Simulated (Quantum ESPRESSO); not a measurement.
# SiC (Moissanite 3C): phonons by level of theory, part 2 of 3

Wanted: the same phonon run on SiC (Moissanite 3C) at several levels.

Quantum ESPRESSO 7.5; DFT LDA, scalar-relativistic, plane waves, PseudoDojo norm-conserving pseudopotentials.

So far. Step 11 (Zone-centre analysis, PBE, PseudoDojo NC): With PBE and PseudoDojo NC the highest optical mode lies at 777 cm⁻¹, -2.6 % from the first level, in a cell 3.8 % larger. Step 16 (Linear response at Γ, PBE+D3(BJ), GBRV ultrasoft): The acoustic modes at Γ come out as far as 2.1 cm⁻¹ from zero, where they should vanish, a small numerical error; the Born charges miss their sum rule by 0.0022 e, which is good.

## Step 17: Modes with the sum rule, PBE+D3(BJ), GBRV ultrasoft

dynmat.in

```
 &input
    fildyn='g.dyn',
    asr='simple',
    fileig='dynmat.eig',
    lperm=.true.,
 /
```

Command:

```
dynmat.x -in dynmat.in > dynmat.out
```

It took 0.45 s on 1 thread of Arm Neoverse V1, shared host.

Read from the output:

```yaml
mean_static_dielectric_constant: 10.28
```

Unit eigenvectors of the mass-weighted matrix after the sum rule; no LO-TO term. Modes at Γ, with each element's share of the kinetic energy:

| mode | frequency (cm⁻¹) | symmetry | Si % | C % |
| --- | --- | --- | --- | --- |
| 1 | 0.0 | acoustic | 70 | 30 |
| 2 | 0.0 | acoustic | 70 | 30 |
| 3 | 0.0 | acoustic | 70 | 30 |
| 4 | 794.7 | T2 | 30 | 70 |
| 5 | 794.7 | T2 | 30 | 70 |
| 6 | 794.7 | T2 | 30 | 70 |

With PBE+D3(BJ) and GBRV ultrasoft the highest optical mode lies at 795 cm⁻¹, -0.4 % from the first level, in a cell 1.5 % larger.

## Step 18: Check by a frozen phonon, PBE+D3(BJ), GBRV ultrasoft

frozen.in

```
 &control
    calculation='scf',
    prefix='x',
    outdir='./tmp',
    pseudo_dir='./pseudo',
    tprnfor=.true.,
 /
 &system
    ibrav=0,
    nat=2,
    ntyp=2,
    ecutwfc=45.0,
    ecutrho=270.0,
    occupations='fixed',
    nbnd=6,
    vdw_corr='grimme-d3',
    dftd3_version=4,
    dftd3_threebody=.false.,
 /
 &electrons
    conv_thr=1.0d-11,
    mixing_beta=0.7,
    electron_maxstep=100,
 /
ATOMIC_SPECIES
 Si     28.0850  Si.upf
 C      12.0110  C.upf
CELL_PARAMETERS angstrom
    -2.173827302    0.000000000    2.173827302
     0.000000000    2.173827302    2.173827302
    -2.173827302    2.173827302    0.000000000
ATOMIC_POSITIONS crystal
 Si    -0.001475504  -0.001475504   0.001475504
 C      0.253450136   0.253450136   0.246549864
K_POINTS automatic
 12 12 12 0 0 0
```

Command:

```
OMP_NUM_THREADS=1 mpirun -n 4 pw.x -nk 4 -in frozen.in > frozen.out
```

It took 6.3 s on 4 MPI ranks; 25 s of CPU time.

This step gave:

- gap on the k-mesh: 1.261 eV
- frequency from the forces: 794.5 cm⁻¹
- frequency from linear response: 794.7 cm⁻¹

The forces give 794.5 cm⁻¹ against 794.7 cm⁻¹ from linear response after the sum rule.

## Step 19: Relaxation, Wu-Cohen GGA, GBRV ultrasoft

The potential files stay those of the level before; they were made for another functional, which input_dft overrides.

This step: DFT Wu-Cohen GGA, scalar-relativistic, plane waves, GBRV ultrasoft pseudopotentials (Quantum ESPRESSO 7.5).

relax.in

```
 &control
    calculation='vc-relax',
    prefix='x',
    outdir='./tmp',
    pseudo_dir='./pseudo',
    tprnfor=.true.,
    tstress=.true.,
    forc_conv_thr=2.0d-05,
    etot_conv_thr=1.0d-07,
    nstep=40,
 /
 &system
    ibrav=0,
    nat=2,
    ntyp=2,
    ecutwfc=54,
    ecutrho=324.0,
    input_dft='wc',
    occupations='fixed',
    nbnd=6,
 /
 &electrons
    conv_thr=1.0d-11,
    mixing_beta=0.7,
    electron_maxstep=100,
 /
 &ions
 /
 &cell
    press_conv_thr=0.2,
 /
ATOMIC_SPECIES
 Si     28.0850  Si.upf
 C      12.0110  C.upf
CELL_PARAMETERS angstrom
    -2.162789554    0.000000000    2.162789554
     0.000000000    2.162789554    2.162789554
    -2.162789554    2.162789554    0.000000000
ATOMIC_POSITIONS crystal
 Si     0.000000000   0.000000000   0.000000000
 C      0.250000000   0.250000000   0.250000000
K_POINTS automatic
 12 12 12 0 0 0
```

Command:

```
OMP_NUM_THREADS=1 mpirun -n 4 pw.x -nk 4 -in relax.in > relax.out
```

Wall time 14 s (4 MPI ranks).

The steps of the relaxation:

| step | energy less that of the first step (eV) | largest force (eV/Å) | pressure (GPa) | volume (Å³) |
| --- | --- | --- | --- | --- |
| 1 | 0.0000 | 0.0000 | 6.33 | 20.23 |
| 2 | -0.0105 | 0.0000 | -1.04 | 20.89 |
| 3 | -0.0109 | 0.0000 | -0.04 | 20.80 |
| 4 | -0.0109 | 0.0000 | 0.00 | 20.79 |
| 5 | -0.0109 | 0.0000 | 0.00 | 20.79 |

| conventional cell, symmetrised | before | after | change |
| --- | --- | --- | --- |
| a (Å) | 4.326 | 4.365 | +0.9 % |
| b (Å) | 4.326 | 4.365 | +0.9 % |
| c (Å) | 4.326 | 4.365 | +0.9 % |
| volume (Å³/atom) | 10.12 | 10.40 | +2.8 % |

The relaxed structure:

```
CELL_PARAMETERS angstrom
-2.18260 0.00000 2.18260
0.00000 2.18260 2.18260
-2.18260 2.18260 0.00000
ATOMIC_POSITIONS crystal
Si 0.00000 0.00000 0.00000
C 0.25000 0.25000 0.25000
```

Read from the output:

| Item | Value |
| --- | --- |
| volume per atom | 10.40 Å³ |
| pressure | 0.002 GPa |
| gap on the k-mesh | 1.262 eV |

The volume changes by +2.8 % from the cell with which this run began.

## Step 20: Self-consistent run for the response, Wu-Cohen GGA, GBRV ultrasoft

scf.in

```
 &control
    calculation='scf',
    prefix='x',
    outdir='./tmp',
    pseudo_dir='./pseudo',
    tprnfor=.true.,
    tstress=.true.,
 /
 &system
    ibrav=0,
    nat=2,
    ntyp=2,
    ecutwfc=45.0,
    ecutrho=270.0,
    input_dft='wc',
    occupations='fixed',
    nbnd=6,
 /
 &electrons
    conv_thr=1.0d-12,
    mixing_beta=0.7,
    electron_maxstep=100,
 /
ATOMIC_SPECIES
 Si     28.0850  Si.upf
 C      12.0110  C.upf
CELL_PARAMETERS angstrom
    -2.182603063    0.000000000    2.182603063
     0.000000000    2.182603063    2.182603063
    -2.182603063    2.182603063    0.000000000
ATOMIC_POSITIONS crystal
 Si     0.000000000   0.000000000   0.000000000
 C      0.250000000   0.250000000   0.250000000
K_POINTS automatic
 12 12 12 0 0 0
```

Command:

```
OMP_NUM_THREADS=1 mpirun -n 4 pw.x -nk 4 -in scf.in > scf.out
```

Elapsed: 2.8 s, on 4 MPI ranks; 11 s of CPU time.

Numbers from this step:

| Item | Value |
| --- | --- |
| pressure | -0.09000 GPa |
| gap on the k-mesh | 1.261 eV |

## Step 21: Zone-centre response, Wu-Cohen GGA, GBRV ultrasoft

It starts from a fresh copy of the ground state of step 20.

ph.in

```
phonons
 &inputph
    prefix='x',
    outdir='./tmp',
    fildyn='g.dyn',
    tr2_ph=1.0d-18,
    epsil=.true.,
 /
0.000000000000 0.000000000000 0.000000000000
```

Command:

```
OMP_NUM_THREADS=1 mpirun -n 4 ph.x -nk 4 -in ph.in > ph.out
```

Elapsed: 23 s, on 4 MPI ranks; 91 s of CPU time.

Numbers from this step:

| Property | Result |
| --- | --- |
| miss of the charge sum rule | 0.002430 e |
| largest acoustic frequency at the zone centre before the sum rule | 1.46 cm⁻¹ |
| highest optical zone-centre mode (no LO-TO term) | 784.6 cm⁻¹ |
| lowest optical zone-centre mode | 784.6 cm⁻¹ |
| mean high-frequency dielectric constant | 7.071 |
| largest Born charge in size (third of the trace) | 2.717 e |

Born charge (rows field, columns displacement), before the sum rule (e), principal values of the symmetric part by kind of site:

| atom | atoms with these values | low | middle | high | mean |
| --- | --- | --- | --- | --- | --- |
| Si1 | 1 | 2.71 | 2.71 | 2.71 | 2.71 |
| C2 | 1 | -2.72 | -2.72 | -2.72 | -2.72 |

In full for C2:

```
-2.72  0.00  0.00
 0.00 -2.72  0.00
 0.00  0.00 -2.72
```

The acoustic modes at Γ come out as far as 1.5 cm⁻¹ from zero, where they should vanish, a small numerical error; the Born charges miss their sum rule by 0.0024 e, which is good.

## Step 22: Zone-centre analysis, Wu-Cohen GGA, GBRV ultrasoft

dynmat.in is that of step 17.

Command:

```
dynmat.x -in dynmat.in > dynmat.out
```

The job ended after 0.45 s (1 thread).

This step gave:

| Quantity | Value |
| --- | --- |
| mean static dielectric constant | 10.44 |

Unit eigenvectors of the mass-weighted matrix after the sum rule; no LO-TO term. The modes at Γ (shares of kinetic energy by element, %):

| mode | frequency (cm⁻¹) | symmetry | Si % | C % |
| --- | --- | --- | --- | --- |
| 1 | 0.0 | acoustic | 70 | 30 |
| 2 | 0.0 | acoustic | 70 | 30 |
| 3 | 0.0 | acoustic | 70 | 30 |
| 4 | 784.6 | T2 | 30 | 70 |
| 5 | 784.6 | T2 | 30 | 70 |
| 6 | 784.6 | T2 | 30 | 70 |

With Wu-Cohen GGA and GBRV ultrasoft the highest optical mode lies at 785 cm⁻¹, -1.7 % from the first level, in a cell 2.8 % larger.

## Step 23: Check by a frozen phonon, Wu-Cohen GGA, GBRV ultrasoft

frozen.in

```
 &control
    calculation='scf',
    prefix='x',
    outdir='./tmp',
    pseudo_dir='./pseudo',
    tprnfor=.true.,
 /
 &system
    ibrav=0,
    nat=2,
    ntyp=2,
    ecutwfc=45.0,
    ecutrho=270.0,
    input_dft='wc',
    occupations='fixed',
    nbnd=6,
 /
 &electrons
    conv_thr=1.0d-11,
    mixing_beta=0.7,
    electron_maxstep=100,
 /
ATOMIC_SPECIES
 Si     28.0850  Si.upf
 C      12.0110  C.upf
CELL_PARAMETERS angstrom
    -2.182603063    0.000000000    2.182603063
     0.000000000    2.182603063    2.182603063
    -2.182603063    2.182603063    0.000000000
ATOMIC_POSITIONS crystal
 Si     0.002251443  -0.002251443   0.000687628
 C      0.244735620   0.255264380   0.248391853
K_POINTS automatic
 12 12 12 0 0 0
```

Command:

```
OMP_NUM_THREADS=1 mpirun -n 4 pw.x -nk 4 -in frozen.in > frozen.out
```

It took 16 s on 4 MPI ranks; 65 s of CPU time.

Numbers from this step:

* gap on the k-mesh: 1.146 eV
* frequency from the forces: 784.6 cm⁻¹
* frequency from linear response: 784.6 cm⁻¹

The forces give 784.6 cm⁻¹ against 784.6 cm⁻¹ from linear response after the sum rule.

## Step 24: Relaxing the cell and atoms, vdW-DF-cx, GBRV ultrasoft

The potential files stay those of the level before; they were made for another functional, which input_dft overrides.

This step: DFT vdW-DF-cx, scalar-relativistic, plane waves, GBRV ultrasoft pseudopotentials (Quantum ESPRESSO 7.5).

relax.in: that of step 19 with these lines changed.

```diff
@@ -17,3 +17,3 @@
     ecutrho=324.0,
-    input_dft='wc',
+    input_dft='vdw-df-cx',
     occupations='fixed',
```

Command:

```
OMP_NUM_THREADS=1 mpirun -n 4 pw.x -nk 4 -in relax.in > relax.out
```

The job ended after 34 s (4 MPI ranks).

The steps of the relaxation:

| step | energy less that of the first step (eV) | largest force (eV/Å) | pressure (GPa) | volume (Å³) |
| --- | --- | --- | --- | --- |
| 1 | 0.0000 | 0.0000 | 6.60 | 20.23 |
| 2 | -0.0115 | 0.0000 | -1.04 | 20.92 |
| 3 | -0.0118 | 0.0000 | -0.04 | 20.83 |
| 4 | -0.0118 | 0.0000 | 0.00 | 20.82 |
| 5 | -0.0118 | 0.0000 | 0.00 | 20.82 |

| conventional cell, symmetrised | before | after | change |
| --- | --- | --- | --- |
| a (Å) | 4.326 | 4.367 | +1.0 % |
| b (Å) | 4.326 | 4.367 | +1.0 % |
| c (Å) | 4.326 | 4.367 | +1.0 % |
| volume (Å³/atom) | 10.12 | 10.41 | +2.9 % |

Final coordinates:

```xyz
2
Lattice="-2.1835 0.0000 2.1835 0.0000 2.1835 2.1835 -2.1835 2.1835 0.0000" Properties=species:S:1:pos:R:3 pbc="T T T"
Si    0.0000    0.0000    0.0000
C    -1.0918    1.0918    1.0918
```

Numbers from this step:

```yaml
volume_per_atom: 10.41 Å³
pressure: 0.003000 GPa
gap_on_the_k_mesh: 1.330 eV
```

The volume changes by +2.9 % from the cell with which this run began.

## Step 25: Ground state, vdW-DF-cx, GBRV ultrasoft

scf.in: that of step 20 with these lines changed.

```diff
@@ -14,3 +14,3 @@
     ecutrho=270.0,
-    input_dft='wc',
+    input_dft='vdw-df-cx',
     occupations='fixed',
@@ -27,5 +27,5 @@
 CELL_PARAMETERS angstrom
-    -2.182603063    0.000000000    2.182603063
-     0.000000000    2.182603063    2.182603063
-    -2.182603063    2.182603063    0.000000000
+    -2.183524856    0.000000000    2.183524856
+     0.000000000    2.183524856    2.183524856
+    -2.183524856    2.183524856    0.000000000
 ATOMIC_POSITIONS crystal
```

Command:

```
OMP_NUM_THREADS=1 mpirun -n 4 pw.x -nk 4 -in scf.in > scf.out
```

Wall time 18 s (4 MPI ranks); 72 s of CPU time.

Read from the output:

| Item | Value |
| --- | --- |
| pressure | -0.09200 GPa |
| gap on the k-mesh | 1.33 eV |

## Step 26: Linear response at Γ, vdW-DF-cx, GBRV ultrasoft

It starts from a fresh copy of the ground state of step 25.

ph.in is that of step 21.

Command:

```
OMP_NUM_THREADS=1 mpirun -n 4 ph.x -nk 4 -in ph.in > ph.out
```

Elapsed: 55 s, on 4 MPI ranks; 3.7 min of CPU time.

This step gave:

* miss of the charge sum rule: 0.002310 e
* largest acoustic frequency at the zone centre before the sum rule: 23.81 cm⁻¹
* highest optical zone-centre mode (no LO-TO term): 785 cm⁻¹
* lowest optical zone-centre mode: 785 cm⁻¹
* mean high-frequency dielectric constant: 7.02
* largest Born charge in size (third of the trace): 2.711 e

Born charge (rows field, columns displacement), before the sum rule (e), principal values of the symmetric part by kind of site:

| atom | atoms with these values | low | middle | high | mean |
| --- | --- | --- | --- | --- | --- |
| Si1 | 1 | 2.71 | 2.71 | 2.71 | 2.71 |
| C2 | 1 | -2.71 | -2.71 | -2.71 | -2.71 |

In full for C2:

```
-2.71  0.00  0.00
 0.00 -2.71  0.00
 0.00  0.00 -2.71
```

The acoustic modes at Γ come out as far as 23.8 cm⁻¹ from zero, where they should vanish, a sizeable error of basis and grid or of the response kernel of this functional; the Born charges miss their sum rule by 0.0023 e, which is good.

## Step 27: Zone-centre analysis, vdW-DF-cx, GBRV ultrasoft

dynmat.in is that of step 22.

Command:

```
dynmat.x -in dynmat.in > dynmat.out
```

Elapsed: 0.45 s, on 1 thread.

Read from the output:

- highest optical zone-centre mode (no LO-TO term): 784.7 cm⁻¹
- lowest optical zone-centre mode: 784.7 cm⁻¹
- mean static dielectric constant: 10.37

Unit eigenvectors of the mass-weighted matrix after the sum rule; no LO-TO term. The modes at Γ (shares of kinetic energy by element, %):

| mode | frequency (cm⁻¹) | symmetry | Si % | C % |
| --- | --- | --- | --- | --- |
| 1 | 0.0 | acoustic | 70 | 30 |
| 2 | 0.0 | acoustic | 70 | 30 |
| 3 | 0.0 | acoustic | 70 | 30 |
| 4 | 784.7 | T2 | 30 | 70 |
| 5 | 784.7 | T2 | 30 | 70 |
| 6 | 784.7 | T2 | 30 | 70 |

With vdW-DF-cx and GBRV ultrasoft the highest optical mode lies at 785 cm⁻¹, -1.7 % from the first level, in a cell 2.9 % larger.

## Step 28: Check by a frozen phonon, vdW-DF-cx, GBRV ultrasoft

frozen.in

```
 &control
    calculation='scf',
    prefix='x',
    outdir='./tmp',
    pseudo_dir='./pseudo',
    tprnfor=.true.,
 /
 &system
    ibrav=0,
    nat=2,
    ntyp=2,
    ecutwfc=45.0,
    ecutrho=270.0,
    input_dft='vdw-df-cx',
    occupations='fixed',
    nbnd=6,
 /
 &electrons
    conv_thr=1.0d-11,
    mixing_beta=0.7,
    electron_maxstep=100,
 /
ATOMIC_SPECIES
 Si     28.0850  Si.upf
 C      12.0110  C.upf
CELL_PARAMETERS angstrom
    -2.183524856    0.000000000    2.183524856
     0.000000000    2.183524856    2.183524856
    -2.183524856    2.183524856    0.000000000
ATOMIC_POSITIONS crystal
 Si     0.001468951  -0.001468951   0.001468951
 C      0.246565187   0.253434813   0.246565187
K_POINTS automatic
 12 12 12 0 0 0
```

Command:

```
OMP_NUM_THREADS=1 mpirun -n 4 pw.x -nk 4 -in frozen.in > frozen.out
```

Elapsed: 21 s, on 4 MPI ranks; 84 s of CPU time.

This step gave:

```
gap on the k-mesh              : 1.228 eV
frequency from the forces      : 784.4 cm⁻¹
frequency from linear response : 784.7 cm⁻¹
```

The forces give 784.4 cm⁻¹ against 784.7 cm⁻¹ from linear response after the sum rule.

## Step 29: Relaxing the cell and atoms, LDA, JTH PAW

The potential files change with the level, under the same file names as before.

This step: DFT LDA, scalar-relativistic, plane waves, JTH PAW pseudopotentials (Quantum ESPRESSO 7.5).

relax.in: that of step 24 with these lines changed.

```diff
@@ -15,5 +15,4 @@
     ntyp=2,
-    ecutwfc=54,
-    ecutrho=324.0,
-    input_dft='vdw-df-cx',
+    ecutwfc=60,
+    ecutrho=300.0,
     occupations='fixed',
```

Command:

```
OMP_NUM_THREADS=1 mpirun -n 4 pw.x -nk 4 -in relax.in > relax.out
```

The job ended after 12 s (4 MPI ranks).

Little changed from the start: no atom moved by 0.005 Å and no cell edge by 0.1 %.

Read from the output:

* volume per atom: 10.12 Å³
* pressure: 0 GPa
* gap on the k-mesh: 1.296 eV

## Step 30: Self-consistent run for the response, LDA, JTH PAW

scf.in: that of step 25 with these lines changed.

```diff
@@ -12,5 +12,4 @@
     ntyp=2,
-    ecutwfc=45.0,
-    ecutrho=270.0,
-    input_dft='vdw-df-cx',
+    ecutwfc=50.0,
+    ecutrho=250.0,
     occupations='fixed',
@@ -27,5 +26,5 @@
 CELL_PARAMETERS angstrom
-    -2.183524856    0.000000000    2.183524856
-     0.000000000    2.183524856    2.183524856
-    -2.183524856    2.183524856    0.000000000
+    -2.163320914    0.000000000    2.163320914
+     0.000000000    2.163320914    2.163320914
+    -2.163320914    2.163320914    0.000000000
 ATOMIC_POSITIONS crystal
```

Command:

```
OMP_NUM_THREADS=1 mpirun -n 4 pw.x -nk 4 -in scf.in > scf.out
```

Elapsed: 3 s, on 4 MPI ranks; 12 s of CPU time.

Read from the output:

| Item | Value |
| --- | --- |
| pressure | -0.06 GPa |

(Part 2 of 3 ends here.)

[Host names and launcher messages were left out of these logs when they were recorded.]

[Logs are printed without paths, hosts, clocks, repeated set-up lines and the standing remarks that a program may print on its own settings, such as how far it seeks lower states.]

[Hosts, paths, dates, database ids (printed as entryN), source tags and the programs' standing remarks are cut or masked in the printed files.]
